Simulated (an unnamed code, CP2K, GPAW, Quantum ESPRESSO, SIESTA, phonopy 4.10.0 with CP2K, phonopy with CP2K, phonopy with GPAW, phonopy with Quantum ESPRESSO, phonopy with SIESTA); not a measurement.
# H4C (I-43m): phonons from several programs, part 3 of 4

Wanted: supercells of H4C (I-43m) of one size, with several sources of forces.

Quantum ESPRESSO 7.5; DFT LDA, plane waves, GBRV ultrasoft pseudopotentials (first level; the others are named where they enter).

So far, highest frequency (cm⁻¹): step 8 (from forces to phonons, SIESTA LDA TZP (own cell)) 3051.

## Step 10: Relaxing the cell, CP2K LDA DZVP-MOLOPT-SR-GTH

A level has its own equilibrium cell, which is sought here; levels that aren't relaxed below take the first one's cell. Gaussian orbitals (DZVP-MOLOPT-SR-GTH) carry the states and a plane-wave grid the density; both limit the forces.

This step: DFT LDA, Gaussian and plane waves, DZVP-MOLOPT-SR-GTH basis, GTH pseudopotentials (CP2K 2026.2).

The input, relax.py:

```python
import os
import numpy as np
from ase.io import read, write
from ase.units import Rydberg
from ase.calculators.cp2k import CP2K
from ase.constraints import FixSymmetry
from ase.optimize import BFGS
from ase.filters import FrechetCellFilter

INP = '''&FORCE_EVAL
 &DFT
  &XC
   &XC_FUNCTIONAL PADE
   &END
  &END
  &MGRID
   REL_CUTOFF 60
  &END
  &QS
   EPS_DEFAULT 1E-12
  &END
  &KPOINTS
   SCHEME MONKHORST-PACK 6 6 6
   GAMMA_CENTERED T
  &END
  &SCF
   EPS_SCF 2E-8
   SCF_GUESS ATOMIC
   ADDED_MOS 10
   &DIAGONALIZATION
   &END
   &MIXING
    METHOD BROYDEN_MIXING
    ALPHA 0.2
    NBUFFER 10
   &END
   &SMEAR
    METHOD FERMI_DIRAC
    ELECTRONIC_TEMPERATURE 300
   &END
  &END
 &END
&END'''

def calculator(label):
    return CP2K(command='mpirun -n 4 cp2k.psmp -s', label=label, xc=None, basis_set='DZVP-MOLOPT-SR-GTH', basis_set_file='BASIS_MOLOPT',
                potential_file='GTH_POTENTIALS', pseudo_potential='GTH-PADE', cutoff=800 * Rydberg, max_scf=200,
                stress_tensor=True, print_level='MEDIUM', inp=INP)

atoms = read('POSCAR')
atoms.set_constraint(FixSymmetry(atoms, symprec=1e-3))
atoms.calc = calculator('relax')
opt = BFGS(FrechetCellFilter(atoms), trajectory='relax.traj')
if not opt.run(fmax=0.002, steps=80):
    raise RuntimeError('relaxation not converged')
print('cell', atoms.cell.cellpar().round(4), 'volume per atom', round(atoms.get_volume() / len(atoms), 4))
```

The input, POSCAR:

```
H  C 
 1.0000000000000000
     2.1244525000000007    2.1244524999999999    2.1244525000000012
    -2.1244525000000003    2.1244525000000012    2.1244524999999990
    -2.1244524999999990   -2.1244525000000012    2.1244525000000012
 H   C  
   4   1
Direct
 -0.0000000000000001 -0.0000000000000000  0.3001378000000001
  0.0000000000000000  0.6998622000000000 -0.0000000000000000
  0.6998622000000000  0.3001377999999998  0.6998622000000002
  0.3001378000000000 -0.0000000000000000 -0.0000000000000000
  0.0000000000000000 -0.0000000000000000 -0.0000000000000000
```

The run is started by

```console
$ python relax.py
```

What it wrote:

```text
[clock times left out]
Step          Energy          fmax
BFGS:    0     -218.741240        0.175321
BFGS:    1     -218.742646        0.090043
BFGS:    2     -218.743139        0.002678
[...]
BFGS:    9     -218.743174        0.005896
BFGS:   10     -218.743176        0.001282
cell [  3.6864   3.6864   3.6864  70.5288 109.4712  70.5288] volume per atom 7.713
```

The steps of the relaxation:

```
step  energy less that of the first step (eV)  largest force (eV/Å)  volume (Å³)
   1                                   0.0000                0.1753        38.35
   2                                  -0.0014                0.0901        38.34
   3                                  -0.0019                0.0008        38.32
   4                                  -0.0019                0.0005        38.32
   5                                  -0.0019                0.0020        38.33
   6                                  -0.0019                0.0047        38.34
   7                                  -0.0019                0.0081        38.36
   8                                  -0.0019                0.0113        38.41
   9                                  -0.0019                0.0111        38.50
  10                                  -0.0019                0.0059        38.56
  11                                  -0.0019                0.0013        38.57
```

```
conventional cell, symmetrised  before  after  change
                         a (Å)   4.249  4.257  +0.2 %
                         b (Å)   4.249  4.257  +0.2 %
                         c (Å)   4.249  4.257  +0.2 %
              volume (Å³/atom)    7.67   7.71  +0.6 %
```

Final coordinates:

```cif
data_structure
_symmetry_space_group_name_H-M 'P 1'
_symmetry_Int_Tables_number 1
_cell_length_a 3.6864
_cell_length_b 3.6864
_cell_length_c 3.6864
_cell_angle_alpha 70.529
_cell_angle_beta 109.471
_cell_angle_gamma 70.529
_cell_volume 38.57
loop_
_atom_site_label
_atom_site_type_symbol
_atom_site_fract_x
_atom_site_fract_y
_atom_site_fract_z
_atom_site_occupancy
H1 H 0.00000 0.00000 0.29814 1
H2 H 0.00000 0.70186 0.00000 1
H3 H 0.70186 0.29814 0.70186 1
H4 H 0.29814 0.00000 0.00000 1
C5 C 0.00000 0.00000 0.00000 1
```

Numbers from this step:

```yaml
volume_per_atom: 7.713 Å³
```

Its volume is 0.6 % above that of the first level.

## Step 11: Forces on displaced supercells, CP2K LDA DZVP-MOLOPT-SR-GTH (own cell)

The input, forces.py:

```python
import os
import numpy as np
from ase.io import read, write
from ase.units import Rydberg
from ase.calculators.cp2k import CP2K
from glob import glob

INP = '''&FORCE_EVAL
 &DFT
  &XC
   &XC_FUNCTIONAL PADE
   &END
  &END
  &MGRID
   REL_CUTOFF 60
  &END
  &QS
   EPS_DEFAULT 1E-12
  &END
  &KPOINTS
   SCHEME MONKHORST-PACK 2 2 2
   GAMMA_CENTERED T
  &END
  &SCF
   EPS_SCF 2E-8
   SCF_GUESS ATOMIC
   ADDED_MOS 80
   &DIAGONALIZATION
   &END
   &MIXING
    METHOD BROYDEN_MIXING
    ALPHA 0.2
    NBUFFER 10
   &END
   &SMEAR
    METHOD FERMI_DIRAC
    ELECTRONIC_TEMPERATURE 300
   &END
  &END
 &END
&END'''

def calculator(label):
    return CP2K(command='mpirun -n 4 cp2k.psmp -s', label=label, xc=None, basis_set='DZVP-MOLOPT-SR-GTH', basis_set_file='BASIS_MOLOPT',
                potential_file='GTH_POTENTIALS', pseudo_potential='GTH-PADE', cutoff=800 * Rydberg, max_scf=200,
                stress_tensor=False, print_level='MEDIUM', inp=INP)

forces = []
for name in sorted(glob('POSCAR-*')):
    atoms = read(name, format='vasp')
    atoms.calc = calculator(name.replace('POSCAR', 'disp'))
    forces.append(atoms.get_forces())
    print(name, 'energy', round(atoms.get_potential_energy(), 6), 'eV  largest force', round(float(abs(forces[-1]).max()), 5), 'eV/A', flush=True)
    atoms.calc.close()
np.save('forces.npy', np.array(forces))
```

The input, POSCAR:

```
H  C 
 1.0000000000000000
     2.1283593999999986    2.1283593999999981    2.1283593999999995
    -2.1283593999999986    2.1283593999999977    2.1283593999999999
    -2.1283593999999981   -2.1283593999999968    2.1283593999999981
 H   C  
   4   1
Direct
 -0.0000000000000001  0.0000000000000001  0.2981384000000000
  0.0000000000000000  0.7018616000000000 -0.0000000000000000
  0.7018616000000001  0.2981383999999999  0.7018616000000000
  0.2981384000000001  0.0000000000000000 -0.0000000000000000
  0.0000000000000000 -0.0000000000000000 -0.0000000000000000
```

The input, displace.py:

```python
import phonopy
from phonopy.interface.calculator import read_crystal_structure, write_supercells_with_displacements

cell, info = read_crystal_structure('POSCAR', interface_mode='vasp')
ph = phonopy.Phonopy(cell, supercell_matrix=[2, 2, 2], primitive_matrix='P')
ph.generate_displacements(distance=0.02)
write_supercells_with_displacements('vasp', ph.supercell, ph.supercells_with_displacements)
ph.save('phonopy_disp.yaml')
print(len(ph.supercells_with_displacements), 'displaced supercells of', len(ph.supercell), 'atoms')
```

The run is started by

```console
$ python displace.py
$ python forces.py
```

What it wrote:

```text
POSCAR-001 energy -1749.9309 eV  largest force 0.15427 eV/A
POSCAR-002 energy -1749.930798 eV  largest force 0.16219 eV/A
POSCAR-003 energy -1749.921719 eV  largest force 0.62031 eV/A
POSCAR-004 energy -1749.922384 eV  largest force 0.56269 eV/A
```

Numbers from this step:

| Property | Result |
| --- | --- |
| net force left over, by displaced cell | 0, 0, 1.80e-4, 1.80e-4 eV/Å |

The largest force components lie between 0.15 and 0.62 eV/Å.

## Step 12: Force constants by phonopy, CP2K LDA DZVP-MOLOPT-SR-GTH (own cell)

The input, phonons.py:

```python
import numpy as np
import phonopy

ph = phonopy.load('phonopy_disp.yaml', produce_fc=False, is_nac=False)
f = np.load('forces.npy')
ph.forces = f - f.mean(axis=1, keepdims=True)
ph.produce_force_constants()
ph.symmetrize_force_constants()
ph.run_mesh([2, 2, 2], is_gamma_center=True)
for q, w, x in zip(ph.mesh.qpoints, ph.mesh.weights, ph.mesh.frequencies):
    print('q', np.round(q, 4), 'weight', w, 'THz', np.round(x, 3))
ph.run_mesh([15, 15, 15], is_gamma_center=True)
ph.run_thermal_properties(temperatures=[100, 300], cutoff_frequency=0.05)
for t, F, S, C in zip(*ph.thermal_properties.thermal_properties):
    print(f'T {t:.0f} K  F {F:.3f} kJ/mol  S {S:.3f} J/K/mol  Cv {C:.3f} J/K/mol')
```

The run is started by

```console
$ python phonons.py
```

What it wrote:

```text
q [0. 0. 0.] weight 1 THz [-0.    -0.     0.     6.65   6.65   6.65  37.814 37.814 37.814 43.813
 43.813 89.235 93.985 93.985 93.985]
q [-0.5  0.   0. ] weight 6 THz [ 0.505  3.842  4.361  5.127  5.192  6.094 37.449 38.119 38.398 44.402
 45.148 89.636 93.928 93.97  94.036]
q [-0.5 -0.5 -0.5] weight 1 THz [ 3.187  3.187  3.187  5.24   5.24   5.24  37.553 37.553 37.553 46.78
 46.78  90.029 93.966 93.966 93.966]
T 100 K  F 118.745 kJ/mol  S 27.099 J/K/mol  Cv 34.762 J/K/mol
T 300 K  F 107.988 kJ/mol  S 74.478 J/K/mol  Cv 50.051 J/K/mol
```

Worked out from the results:

* share of modes beyond 3i cm⁻¹ on the dense interpolated mesh: 0.004
* lowest frequency on the path: -31.81 cm⁻¹
* highest optical zone-centre mode (no LO-TO term): 3135 cm⁻¹
* lowest optical zone-centre mode: 221.8 cm⁻¹
* lowest mode on the q mesh (acoustic ones at the zone centre apart): 16.85 cm⁻¹

No LO-TO term; unit eigenvectors of the mass-weighted matrix. The modes at Γ (shares of kinetic energy by element, %):

```
mode  frequency (cm⁻¹)  symmetry  H %  C %
   1               0.0        T2   25   75
   2               0.0        T2   25   75
   3               0.0        T2   25   75
   4             221.8        T1  100    0
   5             221.8        T1  100    0
   6             221.8        T1  100    0
   7            1261.3        T2   84   16
   8            1261.3        T2   84   16
   9            1261.3        T2   84   16
  10            1461.5         E  100    0
  11            1461.5         E  100    0
  12            2976.6        A1  100    0
  13            3135.0        T2   91    9
  14            3135.0        T2   91    9
  15            3135.0        T2   91    9
```

Frequencies (cm⁻¹) at each irreducible wavevector; negative means imaginary. Frequencies by wavevector:

```
 q (fractions)  star  mode 1  mode 2  mode 3  mode 4  mode 13  mode 14  mode 15
         0 0 0     1       0       0       0   221.8     3135     3135     3135
      -0.5 0 0     6   16.85   128.2   145.4     171     3133     3135     3137
-0.5 -0.5 -0.5     1   106.3   106.3   106.3   174.8     3134     3134     3134
```

The thermal lines of the log leave the imaginary modes out and are not taken as results.

The highest mode goes from 3085 cm⁻¹ in the first level to 3137 cm⁻¹, in a cell 0.6 % larger. Between the solved points the interpolation dips to 32i cm⁻¹, which a larger supercell would have to confirm.

## Step 13: The two compared: Quantum ESPRESSO LDA GBRV ultrasoft 45 (own cell) and CP2K LDA DZVP-MOLOPT-SR-GTH 800 (own cell)

Modes are paired by rank here, not by symmetry.

Numbers from this step:

* root-mean-square difference: 34.63 cm⁻¹
* largest difference: 54.1 cm⁻¹
* root-mean-square difference on the path: 33.3 cm⁻¹
* largest difference on the path: 54.1 cm⁻¹

The 12 of 42 modes that differ most. Frequencies side by side:

```
q (reciprocal lattice)  mode  Quantum ESPRESSO LDA GBRV ultrasoft 45 (own cell) (cm⁻¹)  CP2K LDA DZVP-MOLOPT-SR-GTH 800 (own cell) (cm⁻¹)
                 0 0 0    12                                                      2928                                               2977
                 0 0 0    13                                                      3081                                               3135
                 0 0 0    14                                                      3081                                               3135
                 0 0 0    15                                                      3081                                               3135
              -0.5 0 0    12                                                      2942                                               2990
              -0.5 0 0    13                                                      3081                                               3133
              -0.5 0 0    14                                                      3084                                               3135
              -0.5 0 0    15                                                      3084                                               3137
        -0.5 -0.5 -0.5    12                                                      2956                                               3003
        -0.5 -0.5 -0.5    13                                                      3084                                               3134
        -0.5 -0.5 -0.5    14                                                      3084                                               3134
        -0.5 -0.5 -0.5    15                                                      3084                                               3134
```

Lines: Quantum ESPRESSO LDA GBRV ultrasoft 45 (own cell). Phonon branches along the path, in cm⁻¹:

```
  point  branch 1  branch 2  branch 3  branch 4  branch 12  branch 13  branch 14  branch 15
      Γ         0         0         0       210       2928       3081       3081       3081
halfway        98        98       143       158       2941       3082       3082       3084
      H       108       108       108       172       2956       3084       3084       3084
halfway       122       123       131       145       2949       3083       3084       3084
      N        12       126       143       166       2942       3080       3084       3084
halfway       -33        78       124       187       2935       3081       3082       3084
      Γ         0         0         0       210       2928       3081       3081       3081
halfway        61        61       142       166       2937       3081       3081       3084
      P        63        63        63       119       2946       3082       3082       3082
halfway        67       104       148       148       2947       3083       3084       3084
      H       108       108       108       172       2956       3084       3084       3084
      P        63        63        63       119       2946       3082       3082       3082
halfway        65       103       123       125       2944       3081       3083       3084
      N        12       126       143       166       2942       3080       3084       3084
```

The same for CP2K LDA DZVP-MOLOPT-SR-GTH 800 (own cell):

```
point  branch 1  branch 2  branch 3  branch 4  branch 12  branch 13  branch 14  branch 15
    Γ         0         0         0       222       2977       3135       3135       3135
    H       106       106       106       175       3003       3134       3134       3134
    N        17       128       146       171       2990       3133       3134       3137
    Γ         0         0         0       222       2977       3135       3135       3135
    P        56        56        56       118       2994       3134       3134       3134
    H       106       106       106       175       3003       3134       3134       3134
    P        56        56        56       118       2994       3134       3134       3134
    N        17       128       146       171       2990       3133       3134       3137
```

Differences on the mesh leave out the acoustic modes at Γ and count each listed wavevector once.

The largest difference on the solved modes is 54.1 cm⁻¹, 1.8 % of the first level's highest frequency, between 3081 and 3135 cm⁻¹ as paired by rank.

## Step 14: Relaxing the atoms, GPAW LDA szp(dzp)

The cell is kept, and the atoms are brought to rest at this level, so that the force constants belong to its own geometry. Atomic orbitals (szp(dzp)) on a grid make a smaller and less complete basis than plane waves.

This step: DFT LDA, scalar-relativistic, numerical atomic orbitals (szp(dzp)), GPAW PAW setups (GPAW 26.7.0).

The input, relax.py:

```python
import os
import numpy as np
from ase.io import read, write
from gpaw import GPAW, FermiDirac
from ase.constraints import FixSymmetry
from ase.optimize import BFGS

def calculator(label):
    return GPAW(mode='lcao', basis='szp(dzp)', h=0.14, xc='LDA', kpts={'size': (6, 6, 6), 'gamma': True},
                occupations=FermiDirac(0.01), convergence={'density': 1e-7}, maxiter=200, txt=label + '.txt')

atoms = read('POSCAR')
atoms.set_constraint(FixSymmetry(atoms, symprec=1e-3))
atoms.calc = calculator('relax')
opt = BFGS(atoms, trajectory='relax.traj')
if not opt.run(fmax=0.002, steps=80):
    raise RuntimeError('relaxation not converged')
print('cell', atoms.cell.cellpar().round(4), 'volume per atom', round(atoms.get_volume() / len(atoms), 4))
```

The input, POSCAR:

```
H  C 
 1.0000000000000000
     2.1244525000000007    2.1244524999999999    2.1244525000000012
    -2.1244525000000003    2.1244525000000012    2.1244524999999990
    -2.1244524999999990   -2.1244525000000012    2.1244525000000012
 H   C  
   4   1
Direct
 -0.0000000000000001 -0.0000000000000000  0.3001378000000001
  0.0000000000000000  0.6998622000000000 -0.0000000000000000
  0.6998622000000000  0.3001377999999998  0.6998622000000002
  0.3001378000000000 -0.0000000000000000 -0.0000000000000000
  0.0000000000000000 -0.0000000000000000 -0.0000000000000000
```

The run is started by

```console
$ mpirun -n 4 gpaw python relax.py
```

What it wrote:

```text
[clock times left out]
Step          Energy          fmax
BFGS:    0      -22.575310        2.040792
BFGS:    1      -22.752492        1.025139
BFGS:    2      -22.819570        0.137490
BFGS:    3      -22.820968        0.016676
BFGS:    4      -22.820990        0.000224
cell [  3.6797   3.6797   3.6797  70.5288 109.4712  70.5288] volume per atom 7.6706
cell [  3.6797   3.6797   3.6797  70.5288 109.4712  70.5288] volume per atom 7.6706
cell [  3.6797   3.6797   3.6797  70.5288 109.4712  70.5288] volume per atom 7.6706
cell [  3.6797   3.6797   3.6797  70.5288 109.4712  70.5288] volume per atom 7.6706
```

Hardware: 4 MPI ranks.

Relaxation path:

```
step  energy less that of the first step (eV)  largest force (eV/Å)
   1                                   0.0000                2.0408
   2                                  -0.1772                1.0251
   3                                  -0.2443                0.1375
   4                                  -0.2457                0.0167
   5                                  -0.2457                0.0002
```

The atoms that moved most (Å):

```
atom      dx      dy      dz  length
  H1  -0.037  -0.037   0.037   0.064
  H4   0.037   0.037   0.037   0.064
  H3  -0.037   0.037  -0.037   0.064
  H2   0.037  -0.037  -0.037   0.064
```

Final coordinates:

```cif
data_structure
_symmetry_space_group_name_H-M 'P 1'
_symmetry_Int_Tables_number 1
_cell_length_a 3.6797
_cell_length_b 3.6797
_cell_length_c 3.6797
_cell_angle_alpha 70.529
_cell_angle_beta 109.471
_cell_angle_gamma 70.529
_cell_volume 38.35
loop_
_atom_site_label
_atom_site_type_symbol
_atom_site_fract_x
_atom_site_fract_y
_atom_site_fract_z
_atom_site_occupancy
H1 H 0.00000 0.00000 0.31747 1
H2 H 0.00000 0.68253 0.00000 1
H3 H 0.68253 0.31747 0.68253 1
H4 H 0.31747 0.00000 0.00000 1
C5 C 0.00000 0.00000 0.00000 1
```

Worked out from the results:

```yaml
volume_per_atom: 7.671 Å³
```

The free energy falls by 49.1 meV an atom, and the optimiser's largest gradient ends at 2.2e-4 eV/Å.

## Step 15: Forces on displaced supercells, GPAW LDA szp(dzp)

The input, forces.py:

```python
import os
import numpy as np
from ase.io import read, write
from gpaw import GPAW, FermiDirac
from glob import glob
from ase.parallel import parprint, world

def calculator(label):
    return GPAW(mode='lcao', basis='szp(dzp)', h=0.14, xc='LDA', kpts={'size': (3, 3, 3), 'gamma': True},
                occupations=FermiDirac(0.01), convergence={'density': 1e-7}, maxiter=200, txt=label + '.txt')

forces = []
for name in sorted(glob('POSCAR-*')):
    atoms = read(name, format='vasp')
    atoms.calc = calculator(name.replace('POSCAR', 'disp'))
    forces.append(atoms.get_forces())
    parprint(name, 'energy', round(atoms.get_potential_energy(), 6), 'eV  largest force', round(float(abs(forces[-1]).max()), 5), 'eV/A', flush=True)
if world.rank == 0:
    np.save('forces.npy', np.array(forces))
```

The input, POSCAR:

```
H  C 
 1.0000000000000000
     2.1244525000000007    2.1244524999999999    2.1244525000000012
    -2.1244525000000003    2.1244525000000012    2.1244524999999990
    -2.1244524999999990   -2.1244525000000012    2.1244525000000012
 H   C  
   4   1
Direct
 -0.0000000000000000 -0.0000000000000001  0.3174676000000001
  0.0000000000000000  0.6825324000000000 -0.0000000000000000
  0.6825324000000002  0.3174675999999998  0.6825324000000003
  0.3174676000000000  0.0000000000000000 -0.0000000000000000
  0.0000000000000000 -0.0000000000000000 -0.0000000000000000
```

displace.py is that of step 11.

The run is started by

```console
$ python displace.py
$ mpirun -n 4 gpaw python forces.py
```

What it wrote:

```text
POSCAR-001 energy -182.891648 eV  largest force 0.12736 eV/A
POSCAR-002 energy -182.891696 eV  largest force 0.12368 eV/A
POSCAR-003 energy -182.884637 eV  largest force 0.51998 eV/A
POSCAR-004 energy -182.885096 eV  largest force 0.47717 eV/A
```

Numbers from this step:

- net force left over, by displaced cell: 0.00178, 0.00381, 0.00791, 0.00757 eV/Å

The largest force components lie between 0.12 and 0.52 eV/Å.

[end of part 3 of 4]

[Host names and launcher messages were left out of these logs when they were recorded.]

[Logs are printed without paths, hosts, clocks, repeated set-up lines and the standing remarks that a program may print on its own settings, such as how far it seeks lower states.]

[Hosts, paths, dates, database ids (printed as entryN), source tags and the programs' standing remarks are cut or masked in the printed files.]
